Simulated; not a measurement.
**CdS (Hawleyite): converging an optical spectrum**

Which mesh, basis and number of bands does the spectrum of CdS (Hawleyite) need?

Method: DFT, PBE, plane-wave PAW, default files, scalar-relativistic, independent-particle optical response without local fields.

## Step 1: The structure

It takes space group F-43m (No. 216, cubic). Conventional cell: a = 5.833 Å, b = 5.833 Å, c = 5.833 Å, α = 90.00°, β = 90.00°, γ = 90.00°. Nearest to Cd lie 4 S at 2.53 Å. Nearest to S lie 4 Cd at 2.53 Å. Farther neighbours and most contacts between anions are not listed.

Coordinates:

```cif
data_structure
_symmetry_space_group_name_H-M 'F-43m'
_symmetry_Int_Tables_number 216
_cell_length_a 5.8330
_cell_length_b 5.8330
_cell_length_c 5.8330
_cell_angle_alpha 90.000
_cell_angle_beta 90.000
_cell_angle_gamma 90.000
_cell_volume 198.46
loop_
_atom_site_label
_atom_site_type_symbol
_atom_site_symmetry_multiplicity
_atom_site_Wyckoff_symbol
_atom_site_fract_x
_atom_site_fract_y
_atom_site_fract_z
_atom_site_occupancy
Cd1 Cd 4 a 0.00000 0.00000 0.00000 1
S1 S 4 c 0.25000 0.25000 0.25000 1
```

## Step 2: Ground state and bands

The self-consistent density comes first; it also tells whether there is a gap, which decides the occupations and the need for a Drude term.

Input file input.yaml:

```yaml
crystal:
  lattice:
    - [0.0, 2.9165, 2.9165]
    - [2.9165, 0.0, 2.9165]
    - [2.9165, 2.9165, 0.0]
  atoms:
    - { symbol: Cd, position: [0.0, 0.0, 0.0] }
    - { symbol: S, position: [0.75, 0.75, 0.75] }
kpoints:
  mp_grid: { grid: [7, 7, 7] }
  band_path:
    path:
      - [[0.0, 0.0, 0.0], [0.5, 0.0, 0.5], [0.5, 0.25, 0.75], [0.375, 0.375, 0.75], [0.0, 0.0, 0.0], [0.5, 0.5, 0.5], [0.625, 0.25, 0.625], [0.5, 0.25, 0.75], [0.5, 0.5, 0.5], [0.375, 0.375, 0.75]]
      - [[0.625, 0.25, 0.625], [0.5, 0.0, 0.5]]
    npoints: 5
scf:
  occupations: { method: fermi_dirac, width: 0.05 }
  n_extra_bands: 6
hamiltonian:
  xc: pbe
  pseudopotentials: { kind: paw }
output:
  forces: true
  stress: true
  populations: true
  write_bands: true
```

Launch:

```
$ dft run input.yaml --threads 4 --pin off --max-ram 8192MiB --backend cpu --events-out ev --progress --plain --runs-dir out
```

What it wrote:

```text
[...]
Crystal: 2 atoms, lattice volume = 49.615 Å³
Basis set: ecut = 420 eV, 941 PW (Γ), exchange–correlation on 60×60×60 points (8 copies of the dense FFT grid, shifted against one another)
Bands: 19, of which v1, the nominal top of the filled ones, is band 13 counted from 1 (12 counted from 0)
[...]
Space group: F-43m (ITA 216), of the structure as read, at distance tolerance 3.7e-5 Å
k-points: 20 of 343 (time reversal used)
[...]
preconditioner: auto → none  [insulator: Δε(μ)=1.140 eV  Ē_g=13.978 eV  σ=0.050 eV  W_gap=1.00  n_scr=14 (ndim 8)  ℏωp=22.4 eV  f_vac=0.128  D(μ)=0.00/eV (n_scr^D=0)  ε∞_Penn≈3.6]
[...]
SCF 1 converged in 6 iterations: F = -9157.807298 eV  dr2 = 3.56e-9
[...]
SCF converged after 6 iterations
Free energy (F): -9157.807298 eV
[...]
Fermi energy:    7.516722 eV
[...]
```

The job ended after 1.7 s (4 threads of Intel Xeon Platinum 8175M at 2.50GHz (Skylake/Cascade Lake), shared host; peak memory 0.4 GiB; 4.8 s of CPU time).

There is a gap, 1.15 eV on the path, so no carriers' term is needed. The cell is left with a pressure of 2.8 GPa, as it stands unrelaxed at this level.

## Step 3: Spectrum

With the density converged, the vertical transitions are summed over the zone.

input.yaml, the sections that differ from step 2:

```yaml
kpoints:
  mp_grid: { grid: [7, 7, 7] }
scf:
  occupations: { method: fixed }
output:
  optics:
    e_range: [0, 15]
    de: 0.05
    sigma: 0.15
    nscf_kmesh: { grid: [10, 10, 10] }
    bands: { spectra_wanted_up_to: 15 }
# crystal, hamiltonian: as in step 2
```

What it wrote:

```text
[...]
Crystal: 2 atoms, lattice volume = 49.615 Å³
Basis set: ecut = 420 eV, 941 PW (Γ)
Bands: 17, of which v1, the nominal top of the filled ones, is band 13 counted from 1 (12 counted from 0)
[...]
k-points: 20 of 343 (time reversal used)
[...]
SCF 1 converged in 8 iterations: F = -9157.807305 eV  dr2 = 3.30e-13
[...]
SCF converged after 8 iterations
Free energy (F): -9157.807305 eV
[...]
Fermi energy:    6.910637 eV
[...]
(head of the table of spectra)
# eps_inf(xx yy zz) = 6.511059 6.511059 6.511059
# eps_inf_bands = all
# eps_inf_summed_bands(xx yy zz) = 6.377955 6.377955 6.377955
# eps_inf_completed(xx yy zz) = 6.511059 6.511059 6.511059
# k_sum = mesh_cells
# eps2_relative_error = 0.0007
# eps_inf_relative_error = 0.0037
# f_sum_n_eff(xx yy zz) = 11.219674 11.219674 11.219674 of n_electrons = 26.000000
# f_sum_n_eff_momentum_only(xx yy zz) = 10.250829 10.250829 10.250829
# n_bands = 31
# n_bands_set_by = photon_energy
# valid_up_to_ev = 24.041886
# evaluated_top_ev = 129.200000
# all_electron_strengths = true
# band_completion = completed
# lanczos_steps = 8
# wanted_up_to_ev = 15.000000
# change_inside_cells = 0.0005 (estimated)
```

The job ended after 14 s (4 threads; peak memory 0.77 GiB).

The Im ε, any direction has structure finer than the step of the table below, so its rows give means over 0.5 eV, whole bins alone (the curve runs from 0 to 15 eV). Peaks (eV: height): 3.90: 5.60, 5.75: 9.81, 7.00: 8.40.

Im ε, any direction against photon energy; means over each step:

photon energy (eV), Im ε, any direction and a bar:
```
      0.5       0.00 
      1.0       0.16 #
      1.5       1.17 ####
      2.0       1.57 #####
      2.5       1.83 ######
      3.0       2.25 ########
      3.5       3.51 ############
      4.0       5.32 ##################
      4.5       4.55 ################
      5.0       4.38 ###############
      5.5       7.61 ##########################
      6.0       8.78 ##############################
      6.5       6.86 #######################
      7.0       7.57 ##########################
      7.5       7.66 ##########################
      8.0       6.43 ######################
      8.5       3.70 #############
      9.0       2.53 #########
      9.5       1.98 #######
     10.0       1.61 ######
     10.5       1.67 ######
     11.0       1.66 ######
     11.5       1.75 ######
     12.0       1.23 ####
     12.5       1.18 ####
     13.0       0.91 ###
     13.5       0.80 ###
     14.0       1.02 ###
     14.5       1.09 ####
```

## Step 4: K-mesh of the sum at mesh points

A plain sum over mesh points converges slowly, because sharp features of the joint density of states are sampled at few places.

Changes to input.yaml since step 3:

```diff
@@ -20,3 +20,4 @@
     sigma: 0.15
-    nscf_kmesh: { grid: [10, 10, 10] }
+    nscf_kmesh: { grid: [4, 4, 4] }
+    kdotp_interpolation: "off"
     bands: { spectra_wanted_up_to: 15 }
```

The other runs of the series differ from it in this setting alone.

| k-mesh of the sum at mesh points | electronic dielectric constant ε∞, mean over x, y and z (by symmetry where fewer were run) | against the last (%) | curve against the last (%) | time | memory (GiB) |
| --- | --- | --- | --- | --- | --- |
| 4×4×4 | 11.31 | +73.59 | 91.5 | 3.6 s | 0.38 |
| 5×5×5 | 8.753 | +34.30 | 67.1 | 3.9 s | 0.39 |
| 7×7×7 | 7.14 | +9.56 | 33.1 | 5.5 s | 0.41 |
| 10×10×10 | 6.644 | +1.94 | 16.4 | 8.8 s | 0.45 |
| 13×13×13 | 6.545 | +0.43 | 12.5 | 13 s | 0.52 |
| 17×17×17 | 6.517 | +0.00 | 0.0 | 22 s | 0.66 |

The curve's departure is the area between Im ε of a run and of the last, over the area under the last, as far as both reach. Times are for 4 threads of Intel Xeon Platinum 8175M at 2.50GHz (Skylake/Cascade Lake), shared host.

The Im ε has structure finer than the step of the table below, so its rows give means over 0.25 eV, whole bins alone (the curve runs from 0 to 15 eV). Peaks (eV: height): 4×4×4 1.150: 31.0, 3.200: 24.1, 3.750: 11.1, 5.050: 11.2, 5.550: 28.6, 7.450: 20.0, 10.350: 4.13; 10×10×10 1.850: 3.45, 3.350: 3.36, 3.850: 7.14, 4.250: 6.95, 5.150: 6.54, 6.000: 10.4, 7.600: 9.32; 17×17×17 3.900: 6.44, 5.800: 9.85, 6.350: 8.73, 7.050: 8.48, 7.700: 8.48.

The runs together. The Im ε by photon energy; means over each step:

| photon energy (eV) | 4×4×4 | 10×10×10 | 17×17×17 |
| --- | --- | --- | --- |
| 0.50 | 3.8e-5 | 0 | 0 |
| 0.75 | 0.243 | 0.0155 | 0.00316 |
| 1.00 | 13.9 | 0.888 | 0.182 |
| 1.25 | 18.2 | 1.17 | 0.538 |
| 1.50 | 0.627 | 0.117 | 1.34 |
| 1.75 | 2.2e-4 | 2.08 | 1.22 |
| 2.00 | 0 | 1.87 | 1.90 |
| 2.25 | 0 | 1.31 | 1.37 |
| 2.50 | 0 | 1.56 | 2.02 |
| 2.75 | 0.0865 | 2.09 | 1.91 |
| 3.00 | 8.44 | 2.67 | 2.28 |
| 3.25 | 16.9 | 2.96 | 2.55 |
| 3.50 | 2.19 | 2.50 | 3.53 |
| 3.75 | 8.74 | 5.35 | 4.73 |
| 4.00 | 1.88 | 4.56 | 5.68 |
| 4.25 | 0.0988 | 6.03 | 4.79 |
| 4.50 | 3.00 | 4.80 | 4.42 |
| 4.75 | 3.11 | 2.98 | 4.68 |
| 5.00 | 8.22 | 5.21 | 3.92 |
| 5.25 | 6.14 | 5.74 | 5.14 |
| 5.50 | 22.0 | 6.26 | 7.75 |
| 5.75 | 13.3 | 8.96 | 9.50 |
| 6.00 | 4.20 | 9.97 | 8.71 |
| 6.25 | 3.80 | 8.55 | 8.07 |
| 6.50 | 3.62 | 6.81 | 6.82 |
| 6.75 | 4.23 | 5.65 | 6.29 |
| 7.00 | 3.18 | 7.39 | 8.04 |
| 7.25 | 6.58 | 7.68 | 7.46 |
| 7.50 | 16.3 | 8.61 | 7.47 |
| 7.75 | 7.69 | 7.49 | 8.12 |
| 8.00 | 2.43 | 5.86 | 6.15 |
| 8.25 | 2.77 | 5.05 | 5.07 |
| 8.50 | 2.28 | 3.99 | 3.63 |
| 8.75 | 2.11 | 2.82 | 2.79 |
| 9.00 | 1.89 | 2.37 | 2.55 |
| 9.25 | 2.63 | 2.22 | 2.38 |
| 9.50 | 4.78 | 2.10 | 1.90 |
| 9.75 | 3.81 | 1.64 | 1.56 |
| 10.00 | 0.747 | 1.64 | 1.76 |
| 10.25 | 3.04 | 1.65 | 1.66 |
| 10.50 | 2.17 | 1.61 | 1.59 |
| 10.75 | 1.30 | 1.69 | 1.66 |
| 11.00 | 2.94 | 1.71 | 1.66 |
| 11.25 | 1.44 | 1.54 | 1.76 |
| 11.50 | 1.19 | 1.95 | 1.81 |
| 11.75 | 1.18 | 1.58 | 1.48 |
| 12.00 | 0.741 | 1.12 | 1.18 |
| 12.25 | 0.799 | 1.13 | 1.20 |
| 12.50 | 0.711 | 1.28 | 1.20 |
| 12.75 | 1.22 | 1.02 | 1.01 |
| 13.00 | 1.38 | 0.866 | 0.901 |
| 13.25 | 0.603 | 0.850 | 0.871 |
| 13.50 | 0.592 | 0.809 | 0.779 |
| 13.75 | 1.50 | 0.832 | 0.802 |
| 14.00 | 0.849 | 0.924 | 0.992 |
| 14.25 | 0.882 | 1.29 | 1.27 |
| 14.50 | 0.600 | 1.11 | 1.08 |
| 14.75 | 0.517 | 0.780 | 0.848 |

From 13×13×13 on, the result stays within 1 % of the last run, at 59 % of its time. The curve still moves by 12 % between the last two runs.

## Step 5: K-mesh with k·p interpolation

Interpolation inside the mesh's cells should converge on much coarser meshes.

Changes to input.yaml since step 4:

```diff
@@ -21,3 +21,2 @@
     nscf_kmesh: { grid: [4, 4, 4] }
-    kdotp_interpolation: "off"
     bands: { spectra_wanted_up_to: 15 }
```

The other runs of the series differ from it in this setting alone.

| k-mesh with k·p interpolation | electronic dielectric constant ε∞, mean over x, y and z (by symmetry where fewer were run) | against the last (%) | main peak (eV) | curve against the last (%) | time | memory (GiB) |
| --- | --- | --- | --- | --- | --- | --- |
| 4×4×4 | 6.511 | -0.00 | 5.73 | 0.3 | 4.7 s | 0.61 |
| 6×6×6 | 6.512 | +0.01 | 5.73 | 0.1 | 6.8 s | 0.65 |
| 8×8×8 | 6.512 | +0.01 | 5.73 | 0.0 | 10 s | 0.69 |
| 10×10×10 | 6.511 | +0.00 | 5.73 | 0.0 | 14 s | 0.77 |
| 14×14×14 | 6.511 | +0.00 | 5.73 | 0.0 | 22 s | 0.91 |

Times are for 4 threads of Intel Xeon Platinum 8175M at 2.50GHz (Skylake/Cascade Lake), shared host.

The Im ε has structure finer than the step of the table below, so its rows give means over 0.5 eV, whole bins alone (the curve runs from 0 to 15 eV). Peaks (eV: height): 4×4×4 3.90: 5.60, 5.75: 9.78, 7.00: 8.40; 8×8×8 3.90: 5.61, 5.75: 9.82, 7.00: 8.40; 14×14×14 3.90: 5.61, 5.75: 9.82, 7.00: 8.40.

The runs together. The Im ε by photon energy; means over each step:

| photon energy (eV) | 4×4×4 | 8×8×8 | 14×14×14 |
| --- | --- | --- | --- |
| 0.5 | 0 | 0 | 0 |
| 1.0 | 0.164 | 0.157 | 0.157 |
| 1.5 | 1.16 | 1.17 | 1.17 |
| 2.0 | 1.57 | 1.57 | 1.57 |
| 2.5 | 1.83 | 1.83 | 1.83 |
| 3.0 | 2.25 | 2.25 | 2.25 |
| 3.5 | 3.51 | 3.51 | 3.51 |
| 4.0 | 5.32 | 5.33 | 5.33 |
| 4.5 | 4.56 | 4.55 | 4.55 |
| 5.0 | 4.38 | 4.38 | 4.38 |
| 5.5 | 7.60 | 7.61 | 7.60 |
| 6.0 | 8.77 | 8.78 | 8.78 |
| 6.5 | 6.88 | 6.86 | 6.86 |
| 7.0 | 7.58 | 7.57 | 7.57 |
| 7.5 | 7.67 | 7.67 | 7.66 |
| 8.0 | 6.43 | 6.43 | 6.43 |
| 8.5 | 3.70 | 3.70 | 3.70 |
| 9.0 | 2.53 | 2.53 | 2.53 |
| 9.5 | 1.99 | 1.98 | 1.98 |
| 10.0 | 1.61 | 1.61 | 1.61 |
| 10.5 | 1.67 | 1.67 | 1.67 |
| 11.0 | 1.67 | 1.66 | 1.66 |
| 11.5 | 1.75 | 1.75 | 1.75 |
| 12.0 | 1.23 | 1.23 | 1.23 |
| 12.5 | 1.17 | 1.18 | 1.18 |
| 13.0 | 0.913 | 0.911 | 0.911 |
| 13.5 | 0.801 | 0.799 | 0.799 |
| 14.0 | 1.02 | 1.02 | 1.02 |
| 14.5 | 1.09 | 1.09 | 1.09 |

Even the cheapest run, 4×4×4, lies within 1 % of the last. The whole curve is within 5 % from 4×4×4 on.

## Step 6: Number of bands

Each empty band adds transitions at higher energy and a little to the static response.

Changes to input.yaml since step 5:

```diff
@@ -20,3 +20,3 @@
     sigma: 0.15
-    nscf_kmesh: { grid: [4, 4, 4] }
-    bands: { spectra_wanted_up_to: 15 }
+    nscf_kmesh: { grid: [10, 10, 10] }
+    bands: { spectra_wanted_up_to: 6 }
```

The other runs of the series differ from it in this setting alone.

| number of bands | ε∞ from the summed bands alone | against the last (%) | main peak (eV) | time | memory (GiB) |
| --- | --- | --- | --- | --- | --- |
| 20 bands | 6.261 | -3.67 | 5.73 | 11 s | 0.67 |
| 25 bands | 6.333 | -2.56 | 5.73 | 13 s | 0.74 |
| 31 bands | 6.378 | -1.87 | 5.73 | 14 s | 0.77 |
| 46 bands | 6.46 | -0.62 | 5.73 | 12 s | 0.79 |
| 71 bands | 6.5 | +0.00 | 5.73 | 18 s | 0.88 |

Times are for 4 threads of Intel Xeon Platinum 8175M at 2.50GHz (Skylake/Cascade Lake), shared host.

The runs together. Im ε, 20 bands = 31 bands = 71 bands against photon energy; read off at these points:

photon energy (eV), Im ε, 20 bands = 31 bands = 71 bands and a bar:
```
     0.80       0.00 
     1.00       0.04 
     1.20       0.52 ##
     1.40       1.08 ###
     1.60       1.33 ####
     1.80       1.46 ####
     2.00       1.57 #####
     2.20       1.67 #####
     2.40       1.77 #####
     2.60       1.89 ######
     2.80       2.04 ######
     3.00       2.23 #######
     3.20       2.51 ########
     3.40       2.95 #########
     3.60       3.88 ############
     3.80       5.38 ################
     3.90       5.61 #################
     4.00       5.46 #################
     4.20       5.01 ###############
     4.40       4.66 ##############
     4.60       4.41 #############
     4.80       4.28 #############
     5.00       4.29 #############
     5.20       4.64 ##############
     5.40       6.32 ###################
     5.60       9.03 ############################
     5.75       9.81 ##############################
     5.80       9.61 #############################
     6.00       8.62 ##########################
     6.20       8.26 #########################
     6.40       7.45 #######################
```

From 46 bands on, the result stays within 1 % of the last run, at 68 % of its time. With the program's estimate for the higher bands added, the runs give 6.511 to 6.513, so the estimate removes most of this error.

## Step 7: Basis size

The basis has to describe filled and empty states alike.

Changes to input.yaml since step 6:

```diff
@@ -15,2 +15,4 @@
   pseudopotentials: { kind: paw }
+basis:
+  ecutwfc: 230.0
 output:
@@ -21,2 +23,2 @@
     nscf_kmesh: { grid: [10, 10, 10] }
-    bands: { spectra_wanted_up_to: 6 }
+    bands: { spectra_wanted_up_to: 15 }
```

The other runs of the series differ from it in this setting alone.

| basis size | electronic dielectric constant ε∞, mean over x, y and z (by symmetry where fewer were run) | against the last (%) | main peak (eV) | curve against the last (%) | time | memory (GiB) |
| --- | --- | --- | --- | --- | --- | --- |
| 230 eV | 6.378 | -2.03 | 5.73 | 5.1 | 7.2 s | 0.69 |
| 290 eV | 6.483 | -0.40 | 5.73 | 0.9 | 7.3 s | 0.72 |
| 360 eV | 6.511 | +0.02 | 5.73 | 0.1 | 10 s | 0.73 |
| 420 eV | 6.511 | +0.02 | 5.73 | 0.0 | 14 s | 0.77 |
| 520 eV | 6.51 | +0.00 | 5.73 | 0.0 | 14 s | 0.75 |
| 670 eV | 6.51 | +0.00 | 5.73 | 0.0 | 15 s | 0.8 |

Times are for 4 threads of Intel Xeon Platinum 8175M at 2.50GHz (Skylake/Cascade Lake), shared host.

From 290 eV on, the result stays within 1 % of the last run, at 49 % of its time. The whole curve is within 5 % from 290 eV on.

## Step 8: K-mesh of the static perturbation run

This series holds local fields and the functional's kernel, unlike the sums above. Perturbation theory needs no empty bands, but the field response converges with the mesh more slowly than the energy.

input.yaml, the sections that differ from step 7:

```yaml
kpoints:
  mp_grid: { grid: [4, 4, 4] }
dielectric:
  field_mesh: kpoints
# crystal, scf, hamiltonian: as in step 7
# basis: removed
# output: removed
```

The other runs of the series differ from it in this setting alone.

| k-mesh of the static perturbation run | electronic dielectric constant ε∞, mean over x, y and z (by symmetry where fewer were run) | against the last (%) | time | memory (GiB) |
| --- | --- | --- | --- | --- |
| 4×4×4 | 5.61 | -7.77 | 1.9 s | 0.4 |
| 5×5×5 | 5.813 | -4.43 | 2.5 s | 0.42 |
| 7×7×7 | 6.007 | -1.24 | 5.8 s | 0.51 |
| 9×9×9 | 6.083 | +0.00 | 10 s | 0.63 |

Times are for 4 threads of Intel Xeon Platinum 8175M at 2.50GHz (Skylake/Cascade Lake), shared host.

The last two runs still differ by 1.2 %, so the k-mesh of the static perturbation run isn't converged to 1 % within this series.

## Step 9: Summary of results

| Property | Result |
| --- | --- |
| k-mesh of the sum at mesh points | 13×13×13 (6.545, 13 s) |
| k-mesh with k·p interpolation | 4×4×4 (6.511, 4.7 s) |
| number of bands | 46 bands (6.460, 12 s) |
| basis size | 290 eV (6.483, 7.3 s) |
| k-mesh of the static perturbation run | not converged (6.083, 10 s) |

In words: Settings that hold the static response within 1 %: k-mesh of the sum at mesh points: 13×13×13; number of bands (summed bands alone): 46 bands; basis size: 290 eV; k-mesh with k·p interpolation: 4×4×4. Not converged here: k-mesh of the static perturbation run. The static response is most sensitive to the k-mesh of the sum at mesh points, where the cheapest run is off by 73.6 %. For the whole curve within 5 %: k-mesh with k·p interpolation: 4×4×4; basis size: 290 eV. Converging each setting alone doesn't prove that they hold together. Convergence concerns the numerics only. In the base spectrum excitons and phonon-assisted transitions are missing, and so are local fields; PBE gaps are as a rule too small, which pulls the onset down and ε∞ up. In the base run ε includes the program's bounded estimate of what the bands above those summed add.

[Logs are printed without paths, hosts, clocks, repeated set-up lines and the standing remarks that a program may print on its own settings, such as how far it seeks lower states.]

[Hosts, paths, dates, database ids (printed as entryN), source tags and the programs' standing remarks are cut or masked in the printed files.]
